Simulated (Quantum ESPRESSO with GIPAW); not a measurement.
# 15N shielding of BN under strain

GIPAW runs (PBEsol, plane-wave PAW from pslibrary 1.0.0 recipes, cutoffs 55 and 340 Ry, one 11×11×11 mesh for all shielding runs; Quantum ESPRESSO with GIPAW, a patched development version; no spin-orbit coupling, no macroscopic shape term) on BN, space group Fmm2 before straining. The cell below is strained equally along all axes, and the atoms were let relax in pw.x at each strain but kept their fractional coordinates.

```
N B
1.0
     2.50804    0.00000    0.00000
    -1.24671    2.17623    0.00000
    -0.63067   -1.08812    3.02254
N B
1 1
Direct
  0.65715 0.32483 0.99339
  0.99100 0.99105 0.99342
```

The cell is a computed entry of the Materials Project; it need not be the form that is stable at ambient conditions.

The bonds are those of N (atom 1; bound to B3). One row is withheld.

```csv
strain (%),mean bond (Å),σ_iso N (ppm),σ_iso B (ppm),span N (ppm)
-2,1.4204,103.15,59.23,249.7
-1.5,1.4277,101.64,58.93,247.8
-1,1.4349,100.08,58.62,245.9
0,1.4494,96.81,57.97,242.2
+0.5,1.4567,95.10,57.62,240.3
+1,1.4639,?,?,?
+2,1.4784,89.65,56.53,234.7
```

**Task.** Fit σ_iso of N against strain, judge whether a straight line is enough, and predict the withheld row at +1 %.

1. With n = 6: Σx = -2.000, Σy = 586.43, Σx² = 11.5000, Σxy = -231.990.

2. Slope b = (nΣxy − ΣxΣy)/(nΣx² − (Σx)²) = -3.37 ppm per %, intercept a = (Σy − bΣx)/n = 96.61 ppm.

3. Residuals (run less line), in the order of the table: -0.21, -0.03, +0.09, +0.20, +0.17, -0.22 ppm. They bend in one sense; the largest is 1.7 % of the range of σ, so a line serves for most purposes and a parabola takes up the rest: σ = 96.81 − 3.374 x − 0.103 x², with residuals of 0.01 ppm or less.

4. At +1 % (inside the fitted range) the line gives 93.24 ppm and the parabola 93.33 ppm.

5. The run gives:

```csv
strain (%),mean bond (Å),σ_iso N (ppm),σ_iso B (ppm),span N (ppm)
+1,1.4639,93.34,57.28,238.4
```

Prediction less run: the line misses by -0.10 ppm, the parabola by -0.01 ppm. By the parabola, a strain of +1 % changes σ of N by -3.48 ppm and one of −1 % by +3.27 ppm; the mean slope is -3.37 ppm per %, or 2.3 ppm for 0.01 Å of mean bond length. The shift moves the opposite way, scaled by the slope of a reference line. Over the table σ of B goes from 59.23 to 56.53 ppm. Zero strain is the database's lattice with relaxed atoms, not this functional's rest cell, and neither cutoff nor mesh was tested for the slopes. The omitted shape term, common to all sites, changes with strain too. This build of gipaw.x prints that it is not audited and that its numbers are no references by themselves.

Wall times in the study that this comes from, which may hold more runs than are used here (PBEsol, BN, 2 atoms, k-mesh 11×11×11, cutoff 55 Ry), all on 4 MPI ranks of Arm Neoverse V1, shared host:

| program | run | runs | wall time |
| --- | --- | --- | --- |
| Quantum ESPRESSO's pw.x | SCF | 7 | 15 to 19 s each |
| Quantum ESPRESSO's gipaw.x | NMR shieldings | 7 | 3.8 to 3.9 min each |

Each time is that of one step. Some steps read the files of earlier runs, which need not all be listed here.

[Banner, clock, file and message-heading lines were taken out of the pw.x and gipaw.x logs.]

[Logs are printed without paths, hosts, clocks, repeated set-up lines and the standing remarks that a program may print on its own settings, such as how far it seeks lower states.]

[Hosts, paths, dates, database ids (printed as entryN), source tags and the programs' standing remarks are cut or masked in the printed files.]

[This study's Quantum ESPRESSO runs used a patched development version (8.0dev).]
